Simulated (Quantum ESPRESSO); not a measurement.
# AlAs (F-43m): a volume series of phonon spectra, part 2 of 9

Wanted: mode Grüneisen parameters of AlAs and a free-energy fit over volumes.

Measurements to reproduce:
- heat capacity C_P per formula unit 45.8 J/mol/K and bulk modulus 77 GPa near room temperature (given in “High-Throughput Prediction of Finite-Temperature Properties using the Quasi-Harmonic Approximation”, 2016, arXiv:1603.06924)

Quantum ESPRESSO 7.5; DFT PBE+D3(BJ), scalar-relativistic, plane waves, GBRV ultrasoft pseudopotentials.

So far. Step 2 (A first coarse run): The start is under 0.39 GPa at this level and looks like an insulator or semiconductor on this mesh.

### Step 3. Finding the static equilibrium

Phonons are second derivatives about a minimum, so cell and atoms are relaxed first, inside the symmetry of the start.

Input file relax.in:

```
&control
   calculation = 'vc-relax'
   prefix = 'x'
   outdir = './tmp'
   pseudo_dir = './pseudo'
   tprnfor = .true.
   tstress = .true.
   forc_conv_thr = 2.0d-05
   etot_conv_thr = 1.0d-07
   nstep = 40
/
&system
   ibrav = 0
   nat = 2
   ntyp = 2
   ecutwfc = 40.0
   ecutrho = 240.0
   occupations = 'fixed'
   nbnd = 6
   vdw_corr = 'grimme-d3'
   dftd3_version = 4
   dftd3_threebody = .false.
/
&electrons
   conv_thr = 1.0d-11
   mixing_beta = 0.7
   electron_maxstep = 100
/
&ions
/
&cell
   press_conv_thr = 0.1
/
ATOMIC_SPECIES
 Al     26.9815  Al.upf
 As     74.9216  As.upf
CELL_PARAMETERS angstrom
     0.000000000    2.830400000    2.830400000
     2.830400000    0.000000000    2.830400000
     2.830400000    2.830400000    0.000000000
ATOMIC_POSITIONS crystal
 Al     0.000000000   0.000000000   0.000000000
 As     0.250000000   0.250000000   0.250000000
K_POINTS automatic
 8 8 8 0 0 0
```

Started as:

```bash
OMP_NUM_THREADS=1 mpirun -n 4 pw.x -nk 4 -in relax.in > relax.out
```

What it wrote:

```text
[banner, memory and clock lines left out]
Program PWSCF v.7.5

     Message from routine setup:
     using ibrav=0 with symmetry is DISCOURAGED, use correct ibrav instead

     G-vector sticks info

     bravais-lattice index     =            0
     lattice parameter (alat)  =       7.5642  a.u.
     unit-cell volume          =     306.0343 (a.u.)^3
     number of atoms/cell      =            2
     number of atomic types    =            2
     number of electrons       =         8.00
     number of Kohn-Sham states=            6
     kinetic-energy cutoff     =      40.0000  Ry
     charge density cutoff     =     240.0000  Ry
     scf convergence threshold =      1.0E-11
     mixing beta               =       0.7000
     number of iterations used =            8  plain     mixing
     energy convergence thresh.=      1.0E-07
     force convergence thresh. =      2.0E-05
     press convergence thresh. =      1.0E-01
     Exchange-correlation= SLA  PW   PBE  PBE
                           (   1   4   3   4   0   0   0)
     nstep                     =           40

     celldm(1)=   7.564177  celldm(2)=   0.000000  celldm(3)=   0.000000
     celldm(4)=   0.000000  celldm(5)=   0.000000  celldm(6)=   0.000000

     crystal axes: (cart. coord. in units of alat)
               a(1) = (   0.000000   0.707107   0.707107 )
               a(2) = (   0.707107   0.000000   0.707107 )
               a(3) = (   0.707107   0.707107   0.000000 )

     reciprocal axes: (cart. coord. in units 2 pi/alat)
               b(1) = ( -0.707107  0.707107  0.707107 )
               b(2) = (  0.707107 -0.707107  0.707107 )
               b(3) = (  0.707107  0.707107 -0.707107 )

     PseudoPot. # 1 for Al read from file:
     ./pseudo/Al.upf
     Pseudo is Ultrasoft + core correction, Zval =  3.0
     Using radial grid of  893 points,  3 beta functions with:
                l(1) =   0
                l(2) =   1
                l(3) =   2
     Q(r) pseudized with  8 coefficients,  rinner =    0.900   0.900   0.900
                                                       0.900   0.900

     PseudoPot. # 2 for As read from file:
     ./pseudo/As.upf
     Pseudo is Ultrasoft + core correction, Zval =  5.0
     Using radial grid of  875 points,  6 beta functions with:
                l(1) =   0
                l(2) =   0
                l(3) =   1
                l(4) =   1
                l(5) =   2
                l(6) =   2
     Q(r) pseudized with  8 coefficients,  rinner =    1.300   1.300   1.300
                                                       1.300   1.300

     atomic species   valence    mass     pseudopotential
     Al                3.00    26.98150     Al( 1.00)
     As                5.00    74.92160     As( 1.00)

     24 Sym. Ops. (no inversion) found

   Cartesian axes

     site n.     atom                  positions (alat units)
         1        Al     tau(   1) = (   0.0000000   0.0000000   0.0000000  )
         2        As     tau(   2) = (   0.3535534   0.3535534   0.3535534  )

     DFT-D3 Dispersion Correction (no 3-body):
       Reference C6 values for interpolation:

         atom   Coordination number   C6
         Al         0.000          1081.08
         Al         0.965           875.51
         Al         1.931           513.50
         Al         2.915           307.19
         As         0.000           525.90
         As         0.989           508.38
         As         1.979           482.50
         As         2.971           448.57

       Values used:

         atom   Coordination number  R0_AB[au]  C6      C8
         Al         4.202            3.789    307.19  29441.30
         As         4.256            3.461    448.57  34550.01

         Molecular C6 ( Ry / a.u.^6 ) =      1495.71

     number of k points=    29
                       cart. coord. in units 2pi/alat
        k(    1) = (   0.0000000   0.0000000   0.0000000), wk =   0.0039062
        k(    2) = (   0.0883883   0.0883883  -0.0883883), wk =   0.0312500
        k(    3) = (   0.1767767   0.1767767  -0.1767767), wk =   0.0312500
        k(    4) = (   0.2651650   0.2651650  -0.2651650), wk =   0.0312500
        k(    5) = (  -0.3535534  -0.3535534   0.3535534), wk =   0.0156250
        k(    6) = (   0.1767767   0.0000000   0.0000000), wk =   0.0234375
        k(    7) = (   0.2651650   0.0883883  -0.0883883), wk =   0.0937500
        k(    8) = (   0.3535534   0.1767767  -0.1767767), wk =   0.0937500
        k(    9) = (  -0.2651650  -0.4419417   0.4419417), wk =   0.0937500
        k(   10) = (  -0.1767767  -0.3535534   0.3535534), wk =   0.0937500
        k(   11) = (  -0.0883883  -0.2651650   0.2651650), wk =   0.0937500
        k(   12) = (   0.0000000  -0.1767767   0.1767767), wk =   0.0468750
        k(   13) = (   0.3535534   0.0000000   0.0000000), wk =   0.0234375
        k(   14) = (   0.4419417   0.0883883  -0.0883883), wk =   0.0937500
        k(   15) = (  -0.1767767  -0.5303301   0.5303301), wk =   0.0937500
        k(   16) = (  -0.0883883  -0.4419417   0.4419417), wk =   0.0937500
[...]
Dense  grid:    19195 G-vectors     FFT dimensions: (  40,  40,  40)

     Smooth grid:    10417 G-vectors     FFT dimensions: (  32,  32,  32)

     Initial potential from superposition of free atoms

     starting charge       7.9973, renormalised to       8.0000
     Starting wfcs are    8 randomized atomic wfcs

     per-process dynamical memory:    28.0 Mb

     Self-consistent Calculation

     iteration #  1     ecut=    40.00 Ry     beta= 0.70
     Davidson diagonalization with overlap
     ethr =  1.00E-02,  avg # of iterations =  2.9

     Threshold (ethr) on eigenvalues was too large:
     Diagonalizing with lowered threshold

     Davidson diagonalization with overlap
     ethr =  8.00E-04,  avg # of iterations =  1.0

     total energy              =     -47.08491075 Ry
     estimated scf accuracy    <       0.06502362 Ry

     iteration #  2     ecut=    40.00 Ry     beta= 0.70
     Davidson diagonalization with overlap
     ethr =  8.13E-04,  avg # of iterations =  2.0

     total energy              =     -47.09553309 Ry
     estimated scf accuracy    <       0.00728523 Ry

     iteration #  3     ecut=    40.00 Ry     beta= 0.70
     Davidson diagonalization with overlap
     ethr =  9.11E-05,  avg # of iterations =  2.7

     total energy              =     -47.09677515 Ry
     estimated scf accuracy    <       0.00034994 Ry

     iteration #  4     ecut=    40.00 Ry     beta= 0.70
     Davidson diagonalization with overlap
     ethr =  4.37E-06,  avg # of iterations =  4.5

[...]
l(1) =   0
                l(2) =   0
                l(3) =   1
                l(4) =   1
                l(5) =   2
                l(6) =   2
     Q(r) pseudized with  8 coefficients,  rinner =    1.300   1.300   1.300
                                                       1.300   1.300

     atomic species   valence    mass     pseudopotential
     Al                3.00    26.98150     Al( 1.00)
     As                5.00    74.92160     As( 1.00)

     24 Sym. Ops. (no inversion) found

   Cartesian axes

     site n.     atom                  positions (alat units)
         1        Al     tau(   1) = (  -0.0000000   0.0000000  -0.0000000  )
         2        As     tau(   2) = (   0.3541435   0.3541435   0.3541435  )

     DFT-D3 Dispersion Correction (no 3-body):
       Reference C6 values for interpolation:

         atom   Coordination number   C6
         Al         0.000          1081.08
         Al         0.965           875.51
         Al         1.931           513.50
         Al         2.915           307.19
         As         0.000           525.90
         As         0.989           508.38
         As         1.979           482.50
         As         2.971           448.57

       Values used:

         atom   Coordination number  R0_AB[au]  C6      C8
         Al         4.194            3.789    307.19  29441.30
         As         4.247            3.461    448.57  34550.01

         Molecular C6 ( Ry / a.u.^6 ) =      1495.71

     number of k points=    29
                       cart. coord. in units 2pi/alat
[...]
k(   22) = (   0.3529643   0.1764821   0.0000000), wk =   0.0937500
        k(   23) = (  -0.2647232  -0.4412054   0.6176875), wk =   0.1875000
        k(   24) = (  -0.1764821  -0.3529643   0.5294464), wk =   0.0937500
        k(   25) = (  -0.1764821  -0.5294464   0.7059286), wk =   0.0937500
        k(   26) = (  -0.0882411  -0.4412054   0.6176875), wk =   0.1875000
        k(   27) = (  -0.0000000  -0.3529643   0.5294464), wk =   0.0937500
        k(   28) = (  -0.7059286   0.1764821  -0.0000000), wk =   0.0468750
        k(   29) = (  -0.7059286   0.3529643   0.0000000), wk =   0.0234375

     Dense  grid:    19339 G-vectors     FFT dimensions: (  40,  40,  40)

     Smooth grid:    10489 G-vectors     FFT dimensions: (  32,  32,  32)

     Initial potential from superposition of free atoms

     starting charge       7.9973, renormalised to       8.0000
     Starting wfcs are    8 randomized atomic wfcs

     per-process dynamical memory:    42.2 Mb

     Self-consistent Calculation

[...]
total energy              =     -47.09682058 Ry
[...]
iteration #  5     ecut=    40.00 Ry     beta= 0.70
     Davidson diagonalization with overlap
     ethr =  1.75E-07,  avg # of iterations =  3.2

     total energy              =     -47.09682658 Ry
     estimated scf accuracy    <       0.00000021 Ry

     iteration #  6     ecut=    40.00 Ry     beta= 0.70
     Davidson diagonalization with overlap
     ethr =  2.63E-09,  avg # of iterations =  6.1

     total energy              =     -47.09682726 Ry
     estimated scf accuracy    <       0.00000017 Ry

     iteration #  7     ecut=    40.00 Ry     beta= 0.70
     Davidson diagonalization with overlap
     ethr =  2.10E-09,  avg # of iterations =  2.0

     total energy              =     -47.09682730 Ry
     estimated scf accuracy    <       0.00000006 Ry

     iteration #  8     ecut=    40.00 Ry     beta= 0.70
     Davidson diagonalization with overlap
     ethr =  7.37E-10,  avg # of iterations =  2.0

     total energy              =     -47.09682731 Ry
     estimated scf accuracy    <          5.8E-10 Ry

     iteration #  9     ecut=    40.00 Ry     beta= 0.70
     Davidson diagonalization with overlap
     ethr =  7.19E-12,  avg # of iterations =  3.3

     total energy              =     -47.09682731 Ry
     estimated scf accuracy    <          1.4E-11 Ry

     iteration # 10     ecut=    40.00 Ry     beta= 0.70
     Davidson diagonalization with overlap
     ethr =  1.73E-13,  avg # of iterations =  5.4

     total energy              =     -47.09682731 Ry
     estimated scf accuracy    <          6.7E-12 Ry

     iteration # 11     ecut=    40.00 Ry     beta= 0.70
     Davidson diagonalization with overlap
     ethr =  1.00E-13,  avg # of iterations =  2.0

     total energy              =     -47.09682731 Ry
     estimated scf accuracy    <          1.8E-13 Ry

     iteration # 12     ecut=    40.00 Ry     beta= 0.70
     Davidson diagonalization with overlap
     ethr =  1.00E-13,  avg # of iterations =  1.0

     End of self-consistent calculation

          k = 0.0000 0.0000 0.0000 (  1363 PWs)   bands (ev):

[...]
k = 0.1765 0.1765-0.1765 (  1329 PWs)   bands (ev):

[...]
k = 0.2647 0.2647-0.2647 (  1314 PWs)   bands (ev):

[...]
k = 0.1765 0.0000-0.0000 (  1315 PWs)   bands (ev):

[...]
k = 0.2647 0.0882-0.0882 (  1325 PWs)   bands (ev):

[...]
k = 0.3530 0.1765-0.1765 (  1306 PWs)   bands (ev):

[...]
k = 0.0000-0.1765 0.1765 (  1321 PWs)   bands (ev):

[...]
k = 0.3530 0.0000-0.0000 (  1331 PWs)   bands (ev):

[...]
k = 0.4412 0.0882-0.0882 (  1307 PWs)   bands (ev):

[...]
k = 0.0000-0.3530 0.3530 (  1312 PWs)   bands (ev):

[...]
k = 0.5294 0.0000-0.0000 (  1303 PWs)   bands (ev):

[...]
k =-0.0882-0.6177 0.6177 (  1312 PWs)   bands (ev):

[...]
k =-0.0000-0.5294 0.5294 (  1306 PWs)   bands (ev):

[...]
k =-0.7059-0.0000 0.0000 (  1298 PWs)   bands (ev):

[...]
k = 0.3530 0.1765 0.0000 (  1322 PWs)   bands (ev):

[...]
k =-0.2647-0.4412 0.6177 (  1313 PWs)   bands (ev):

[...]
k =-0.1765-0.3530 0.5294 (  1316 PWs)   bands (ev):

[...]
k =-0.1765-0.5294 0.7059 (  1314 PWs)   bands (ev):

    -5.4151   0.0105   2.2753   2.7905   7.6371   8.5270

          k =-0.0882-0.4412 0.6177 (  1305 PWs)   bands (ev):

    -5.1415  -0.2833   1.6302   2.6269   8.0424   9.9238

          k =-0.0000-0.3530 0.5294 (  1318 PWs)   bands (ev):

    -5.2390  -0.1637   1.4864   2.9432   8.4943  10.0961

          k =-0.7059 0.1765-0.0000 (  1302 PWs)   bands (ev):

    -5.0502  -0.4560   2.1389   2.2892   7.3322   8.2117

          k =-0.7059 0.3530 0.0000 (  1316 PWs)   bands (ev):

    -5.0339  -0.2672   1.6614   2.0049   9.1664  10.4274

     highest occupied, lowest unoccupied level (ev):     4.8333    6.2714

!    total energy              =     -47.09682731 Ry
     estimated scf accuracy    <          5.2E-14 Ry

     The total energy is the sum of the following terms:
     one-electron contribution =       3.99940020 Ry
     hartree contribution      =       1.63894127 Ry
     xc contribution           =     -35.89553980 Ry
     ewald contribution        =     -16.79325842 Ry
     DFT-D3 Dispersion         =      -0.04637056 Ry

     convergence has been achieved in  12 iterations

     Forces acting on atoms (cartesian axes, Ry/au):

     atom    1 type  1   force =    -0.00000000   -0.00000000    0.00000000
     atom    2 type  2   force =    -0.00000000    0.00000000    0.00000000

     Total force =     0.000000     Total SCF correction =     0.000000

     Computing stress (Cartesian axis) and pressure

          total   stress  (Ry/bohr**3)                   (kbar)     P=        0.01
   0.00000006  -0.00000000  -0.00000000            0.01       -0.00       -0.00
  -0.00000000   0.00000006   0.00000000           -0.00        0.01        0.00
  -0.00000000   0.00000000   0.00000006           -0.00        0.00        0.01

     XML data file, charge density, pseudopotentials, collected wavefunctions
```

It took 14 s on 4 MPI ranks of Arm Neoverse N1, shared host; 57 s of CPU time.

Relaxation path:

```csv
step,energy less that of the first step (eV),largest force (eV/Å),volume (Å³)
1,0.0000,0.0000,45.35
2,-0.0002,0.0000,45.44
3,-0.0002,0.0000,45.53
4,-0.0003,0.0000,45.58
5,-0.0003,0.0000,45.58
6,-0.0003,0.0000,45.58
```

```csv
"conventional cell, symmetrised",before,after,change
a (Å),5.661,5.670,+0.2 %
b (Å),5.661,5.670,+0.2 %
c (Å),5.661,5.670,+0.2 %
volume (Å³/atom),22.67,22.79,+0.5 %
```

The relaxed structure:

```cif
data_structure
_symmetry_space_group_name_H-M 'P 1'
_symmetry_Int_Tables_number 1
_cell_length_a 4.0095
_cell_length_b 4.0095
_cell_length_c 4.0095
_cell_angle_alpha 60.000
_cell_angle_beta 60.000
_cell_angle_gamma 60.000
_cell_volume 45.58
loop_
_atom_site_label
_atom_site_type_symbol
_atom_site_fract_x
_atom_site_fract_y
_atom_site_fract_z
_atom_site_occupancy
Al1 Al 0.00000 0.00000 0.00000 1
As2 As 0.25000 0.25000 0.25000 1
```

This step gave:

| Item | Value |
| --- | --- |
| volume per atom | 22.79 Å³ |
| pressure | 0.001 GPa |
| gap on the k-mesh | 1.438 eV |

After the last step pw.x solved the final cell once more on a basis chosen for it, which moves the energy without moving the atoms.

(Part 2 of 9 ends here.)

[Logs are printed without paths, hosts, clocks, repeated set-up lines and the standing remarks that a program may print on its own settings, such as how far it seeks lower states.]

[Hosts, paths, dates, database ids (printed as entryN), source tags and the programs' standing remarks are cut or masked in the printed files.]

[A step with changed settings may run another functional than the one named; its input shows which.]

[Of the runs on displaced cells, only some may be shown.]
